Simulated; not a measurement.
# ZnSe (Stilleite, F-43m): ε0 against k divisions along a1, fitted and tested on a withheld row

System: ZnSe (Stilleite, F-43m), 1 Zn and 1 Se in the cell. Cell as run: a = 3.937, b = 3.937, c = 3.937 Å, angles 60.0, 60.0, 60.0°, 2 atoms. From the study “ZnSe (Stilleite, F-43m): the dielectric response against the k mesh”.

Method: DFT LDA, scalar-relativistic, plane waves, PAW; PAW set soft_1. Settings shared by all rows: cutoff 420 eV. The highest mode without the field stays within 1 cm⁻¹ of its last value from 4 divisions on. The PAW files were made for PBE; the program adapts parts of them to the functional of the run, but their partial waves stay those of PBE, an approximation that was not tested in this session. Only the zone centre was solved, so an instability at another wavevector cannot show here.

One cell throughout; the field response is solved on the k mesh of the run itself.

The table, with one value held back:

| k divisions along a1 | ε0 |
| --- | --- |
| 4 | 9.1923 |
| 6 | 9.7253 |
| 8 | 9.9397 |
| 10 | ? |
| 12 | 10.0690 |
| 14 | 10.0880 |
| 16 | 10.0990 |
| 20 | 10.1080 |

Q: Fit the rows given and predict the ε0 at k divisions along a1 = 10.

**Law.** In an insulator the error of a k mesh falls about exponentially with the number of divisions N, so ε0 is a straight line in u = exp(−N/N₀); trying N₀ in steps of 0.1 on the rows given, the residuals are least at N₀ = 2.5. Only rows from 6 divisions up are used. In symbols, ε0 = c0 + c1 u.

**Fit.** Least squares on 6 rows: the means are 0.0242341 for u and 10.0048 for the value; the sums about the means are Sxx = 0.00645182 and Sxy = -0.026987. So c1 = Sxy/Sxx = -4.18285 and c0 = 10.0048 − c1 × 0.0242341 = 10.1062.

| k divisions along a1 | computed | fit | computed − fit |
| --- | --- | --- | --- |
| 6 | 9.7253 | 9.72674 | -0.00144 |
| 8 | 9.9397 | 9.93570 | 0.00400 |
| 12 | 10.0690 | 10.07178 | -0.00278 |
| 14 | 10.0880 | 10.09073 | -0.00273 |
| 16 | 10.0990 | 10.09925 | -0.00025 |
| 20 | 10.1080 | 10.10480 | 0.00320 |

The intercept, 10.106, is this law's estimate for an infinitely dense mesh, but the densest mesh of the table has already passed it, so one exponential fails in the tail.

**Prediction.** At k divisions along a1 = 10 the law predicts 10.02959. The computed value is 10.0280, 0.00159 below the prediction (under 0.1 % of it). The row lies between fitted rows, so this is an interpolation. The miss is smaller than the rms residual of the fit, 0.00270.

Measured cost of this study's runs, whether or not they are used above (LDA, ZnSe, 2 atoms, cutoff 420 eV), all on 4 threads of AMD EPYC 7B13 (Zen 3), shared host:

| run | k-mesh | runs | wall time |
| --- | --- | --- | --- |
| cell relaxation | 8×8×8 | 2 | 1.5 to 3.1 s each |
| DFPT phonons | 4×4×4 | 1 | 2.7 s |
| DFPT phonons | 6×6×6 | 1 | 5.3 s |
| DFPT phonons | 8×8×8 | 1 | 9.7 s |
| DFPT phonons | 10×10×10 | 1 | 17 s |
| DFPT phonons | 12×12×12 | 1 | 26 s |
| DFPT phonons | 14×14×14 | 1 | 40 s |
| DFPT phonons | 16×16×16 | 1 | 58 s |
| DFPT phonons | 20×20×20 | 1 | 1.8 min |

[Hosts, paths, dates, database ids (printed as entryN), source tags and the programs' standing remarks are cut or masked in the printed files.]
